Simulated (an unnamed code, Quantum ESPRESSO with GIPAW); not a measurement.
# 29Si and 7Li NMR of LiAlSi2O6 (Pyroxene-ideal), calculated, part 2 of 2

The task is to compute NMR shifts of LiAlSi2O6 (Pyroxene-ideal) site by site and to simulate its spectra.

Quantum ESPRESSO with GIPAW; PBEsol.

So far. Step 3 (Magnetic response): In this run the largest span is that of Si (site symmetry 1), with principal values 381.4, 395.2 and 451.7 ppm.

## (4) Electric field gradients

Level of this step: DFT, PBEsol, plane-wave PAW, default files, scalar-relativistic, field gradients (unnamed code).

7Li, 27Al and 17O have a quadrupole moment, which couples to the field gradient and broadens the lines. The gradient is a property of the ground-state density and needs no response; it is taken from a second code that counts the whole PAW charge. C_Q = eQV_zz/h, with Q = -0.0401 barn for 7Li, 0.1466 barn for 27Al, -0.02558 barn for 17O.

This step: DFT, PBEsol, plane-wave PAW, default files (PAW set soft_2), scalar-relativistic, field gradients (unnamed code), on the same atoms.

Input file input.yaml:

```yaml
crystal:
  lattice:
    - [4.786, -4.3575, 0.0]
    - [4.786, 4.3575, 0.0]
    - [-1.8931604921, 0.0, 4.6622920705]
  atoms:
    - { symbol: Si, position: [0.3903286774, 0.2008907835, 0.2688840034] }
    - { symbol: Si, position: [0.7991092165, 0.6096713226, 0.2311159966] }
    - { symbol: Si, position: [0.6096713226, 0.7991092165, 0.7311159966] }
    - { symbol: Si, position: [0.2008907835, 0.3903286774, 0.7688840034] }
    - { symbol: Al, position: [0.9028948255, 0.0971051745, 0.25] }
    - { symbol: Al, position: [0.0971051745, 0.9028948255, 0.75] }
    - { symbol: O, position: [0.3291988878, 0.3848265826, 0.0942406858] }
    - { symbol: O, position: [0.6151734174, 0.6708011122, 0.4057593142] }
    - { symbol: O, position: [0.6708011122, 0.6151734174, 0.9057593142] }
    - { symbol: O, position: [0.3848265826, 0.3291988878, 0.5942406858] }
    - { symbol: O, position: [0.6306165895, 0.1049690334, 0.3006284093] }
    - { symbol: O, position: [0.8950309666, 0.3693834105, 0.1993715907] }
    - { symbol: O, position: [0.3693834105, 0.8950309666, 0.6993715907] }
    - { symbol: O, position: [0.1049690334, 0.6306165895, 0.8006284093] }
    - { symbol: O, position: [0.1902279764, 0.0298142078, 0.1457517568] }
    - { symbol: O, position: [0.9701857922, 0.8097720236, 0.3542482432] }
    - { symbol: O, position: [0.8097720236, 0.9701857922, 0.8542482432] }
    - { symbol: O, position: [0.0298142078, 0.1902279764, 0.6457517568] }
    - { symbol: Li, position: [0.2628917653, 0.7371082347, 0.25] }
    - { symbol: Li, position: [0.7371082347, 0.2628917653, 0.75] }
kpoints:
  mp_grid: { grid: [3, 3, 4] }
scf:
  occupations: { method: fixed }
hamiltonian:
  xc: pbesol
  pseudopotentials: { kind: paw, frozen_core: stored }
output:
  forces: false
  stress: false
  efg: { quadrupole_moments_barn: { Al: 0.1466, O: -0.02558, Li: -0.0401 } }
```

The run is started by

```console
$ dft run input.yaml --threads 4 --pin off --max-ram 16384MiB --backend cpu --events-out ev --progress --plain --runs-dir out
```

What it wrote:

```text
[... set-up, SCF cycles and energies left out ...]
--- PAW observables at the nuclei: V_zz in 10²¹ V/m², potentials from the cell's mean, atoms counted from 1 ---
  atom   1  Si V_zz =    -2.331413   η = 0.2931   by run symmetry: allowed
  atom   2  Si V_zz =    -2.331413   η = 0.2931   by run symmetry: allowed
  atom   3  Si V_zz =    -2.331413   η = 0.2931   by run symmetry: allowed
  atom   4  Si V_zz =    -2.331413   η = 0.2931   by run symmetry: allowed
  atom   5  Al V_zz =    -1.406210   η = 0.1644   by run symmetry: allowed   C_q = -4.9847 MHz
  atom   6  Al V_zz =    -1.406210   η = 0.1644   by run symmetry: allowed   C_q = -4.9847 MHz
  atom   7  O  V_zz =    +8.146238   η = 0.4696   by run symmetry: allowed   C_q = -5.0386 MHz
  atom   8  O  V_zz =    +8.146238   η = 0.4696   by run symmetry: allowed   C_q = -5.0386 MHz
  atom   9  O  V_zz =    +8.146238   η = 0.4696   by run symmetry: allowed   C_q = -5.0386 MHz
  atom  10  O  V_zz =    +8.146238   η = 0.4696   by run symmetry: allowed   C_q = -5.0386 MHz
  atom  11  O  V_zz =    +7.326846   η = 0.1541   by run symmetry: allowed   C_q = -4.5318 MHz
  atom  12  O  V_zz =    +7.326846   η = 0.1541   by run symmetry: allowed   C_q = -4.5318 MHz
  atom  13  O  V_zz =    +7.326846   η = 0.1541   by run symmetry: allowed   C_q = -4.5318 MHz
  atom  14  O  V_zz =    +7.326846   η = 0.1541   by run symmetry: allowed   C_q = -4.5318 MHz
  atom  15  O  V_zz =    +5.268020   η = 0.8826   by run symmetry: allowed   C_q = -3.2584 MHz
  atom  16  O  V_zz =    +5.268020   η = 0.8826   by run symmetry: allowed   C_q = -3.2584 MHz
  atom  17  O  V_zz =    +5.268020   η = 0.8826   by run symmetry: allowed   C_q = -3.2584 MHz
  atom  18  O  V_zz =    +5.268020   η = 0.8826   by run symmetry: allowed   C_q = -3.2584 MHz
  atom  19  Li V_zz =    +0.101956   η = 0.0456   by run symmetry: allowed   C_q = -0.0989 MHz
  atom  20  Li V_zz =    +0.101956   η = 0.0456   by run symmetry: allowed   C_q = -0.0989 MHz
[the lines on potentials at the nuclei are left out]
```

Elapsed: 3.1 s, on 4 threads of Arm Neoverse V2, shared host; peak memory 0.67 GiB; 9 s of CPU time.

Among nuclei of half-integer spin the second-order effect is largest for 17O on O(1) (spin 5/2, C_Q -5.04 MHz): at 9.4 T it moves the centre of gravity of the MAS line by -56 ppm from δ_iso, and by a quarter of that at twice the field, by δ_Q = −(3/40)(C_Q/ν0)²(1 + η²/3)[I(I+1) − 3/4]/[I²(2I−1)²] × 10⁶ ppm with ν0 = 54.3 MHz.

## (5) NMR parameters by site

A shielding is counted from the bare nucleus and a shift from a reference compound, with the opposite sign. Here the reference is a mean over several measured solids, with the slope held at one.

Reference lines, from the same functional and files: 29Si: δ = (325.0 − σ), zero at TMS, fitted to 9 measured values, from Al2Si2O5(OH)4, BaSiO3, CaAl2Si2H4O10, Li2Si2O5, Na2Si2O5, SiO2 and SrLi2SiO4, with a scatter of 1.4 ppm r.m.s. (this compound left out), with σ taken with the shape term of a sphere (9.4 ppm here); 7Li: δ = (87.45 − σ), zero at aqueous Li+, fitted to 8 measured values, from Li2CO3, Li2O, Li2S, Li2Si2O5, LiBr, LiCl, LiF and LiPF6, with a scatter of 0.96 ppm r.m.s., with σ taken with the shape term of a sphere (9.4 ppm here). Kinds of site that fitted badly were split off after the misses were seen, so the scatter is that of the points kept.

Covalently bonded atoms count as neighbours within 1.18 times the sum of their radii. Otherwise a cation's neighbours lie within 1.2 times its shortest bond (1.3 for large cations, each anion's radius taken off where they differ), and an anion's are the cations that count it.

```tsv
site	atom no.	atoms in cell	surroundings	bonds (Å)	δ_iso (ppm)	C_Q (MHz)	η_Q
Si	1	4	SiO4, Q2	1.60 to 1.65	-93.8	-	-
Al	5	2	AlO6	1.84 to 2.05	-	-4.98	0.16
O(1)	7	4	bridging Si-O-Si, 135°; 3 neighbours	1.63 to 2.24	-	-5.04	0.47
O(2)	11	4	non-bridging on Si; 3 neighbours	1.60 to 2.15	-	-4.53	0.15
O(3)	15	4	non-bridging on Si; 4 neighbours	1.65 to 2.08	-	-3.26	0.88
Li	19	2	LiO6	2.08 to 2.24	-1.91	-0.099	0.05
```

By surroundings the O shieldings are bridging Si-O-Si: 175.3; non-bridging on Si: 176.0 to 180.7 ppm.

Simulated spectrum: 29Si static powder, 11.7 T (99.0 MHz), lines broadened by 1.4 ppm; rigid lattice, with dipolar and J couplings left out.

δ (ppm), intensity and a bar:
```
    -57.3       0.00 
    -60.0       0.00 
    -62.7       0.01 
    -65.4       0.15 ####
    -67.9       0.47 ##############
    -70.6       0.52 ################
    -73.3       0.57 #################
    -75.8       0.65 ####################
    -78.5       0.87 ##########################
    -79.5       1.00 ##############################
    -81.2       0.76 #######################
    -83.7       0.60 ##################
    -86.4       0.51 ###############
    -89.1       0.46 ##############
    -91.8       0.42 #############
    -94.3       0.39 ############
    -97.0       0.37 ###########
    -99.7       0.35 ##########
   -102.2       0.33 ##########
   -104.9       0.32 ##########
   -107.6       0.31 #########
   -110.1       0.30 #########
   -112.8       0.29 #########
   -115.5       0.27 ########
   -118.2       0.27 ########
   -120.7       0.26 ########
   -123.4       0.25 ########
   -126.1       0.25 #######
   -128.6       0.24 #######
   -131.3       0.23 #######
   -134.0       0.22 #######
   -136.5       0.05 ##
   -139.3       0.00 
   -142.0       0.00 
   -144.5       0.00
```

Most prominent maxima (ppm: height): -79.5: 1.00.

Simulated spectrum, 7Li fast MAS, 11.7 T (193.6 MHz), central transition to second order, lines broadened by 0.5 ppm; rigid lattice, with dipolar and J couplings and satellite transitions left out: a single narrow line at -1.91 ppm.

Simulated spectrum: 27Al fast MAS, 11.7 T (129.9 MHz), central transition to second order, lines broadened by 1 ppm; the axis counts ppm from the isotropic position of Al, as −Δσ; rigid lattice, with dipolar and J couplings and satellite transitions left out.

(offset (ppm), intensity): (2.6, 0.00), (1.7, 0.00), (0.8, 0.01), (-0.2, 0.01), (-1.0, 0.02), (-1.9, 0.18), (-2.8, 0.63), (-3.7, 0.87), (-4.3, 1.00), (-4.6, 0.95), (-5.5, 0.70), (-6.4, 0.61), (-7.3, 0.56), (-8.2, 0.53), (-9.1, 0.52), (-10.0, 0.53), (-10.9, 0.56), (-11.8, 0.63), (-12.7, 0.81), (-13.0, 0.86), (-13.6, 0.73), (-14.5, 0.46), (-15.3, 0.17), (-16.3, 0.10), (-17.2, 0.09), (-18.1, 0.08), (-18.9, 0.08), (-19.9, 0.07), (-20.8, 0.07), (-21.6, 0.06), (-22.5, 0.02), (-23.5, 0.00), (-24.3, 0.00), (-25.2, 0.00), (-26.1, 0.00), (-27.0, 0.00)

Most prominent maxima (ppm: height): -4.3: 1.00, -13.0: 0.86.

## (6) Outcome

```json
{
  "29Si shift": "-93.8 ppm",
  "7Li shift": "-1.91 ppm",
  "7Li size of C_Q": "0.099 MHz",
  "27Al shielding without shape term": "542.5 ppm",
  "27Al size of C_Q": "4.98 MHz",
  "17O shielding without shape term": "175.3, 176.0, 180.7 ppm",
  "17O size of C_Q": "5.04, 3.26, 4.53 MHz"
}
```

**Reading.** 29Si has one site (SiO4, Q2), with isotropic shift -93.8 ppm. 7Li has one site (LiO6), with isotropic shift -1.91 ppm and C_Q -0.10 MHz. No sound run at another cutoff or mesh is at hand, so convergence rests on the f-sum rule and on experience with these files. In PBE checks against another PAW code, field gradients made this way came out (cores as stored) 4 to 9 % larger on O (three silicas and corundum) and 6 % smaller on Al (corundum alone). This build of gipaw.x prints that it is not audited and that its numbers are no references by themselves. It also reports spline_ps as false although the input sets it; why was not traced. The field gradients use PAW files made for PBE. pw.x warned of eigenvalues not converged in some cycles of 1 ground-state run, which then met the threshold.

[Banner, clock, file and message-heading lines were taken out of the pw.x and gipaw.x logs.]

[Logs are printed without paths, hosts, clocks, repeated set-up lines and the standing remarks that a program may print on its own settings, such as how far it seeks lower states.]

[Hosts, paths, dates, database ids (printed as entryN), source tags and the programs' standing remarks are cut or masked in the printed files.]

[Where no reference line passes its bar on scatter, no shift is given, so a measured shift of this compound may stand uncompared.]

[This study's Quantum ESPRESSO runs used a patched development version (8.0dev).]
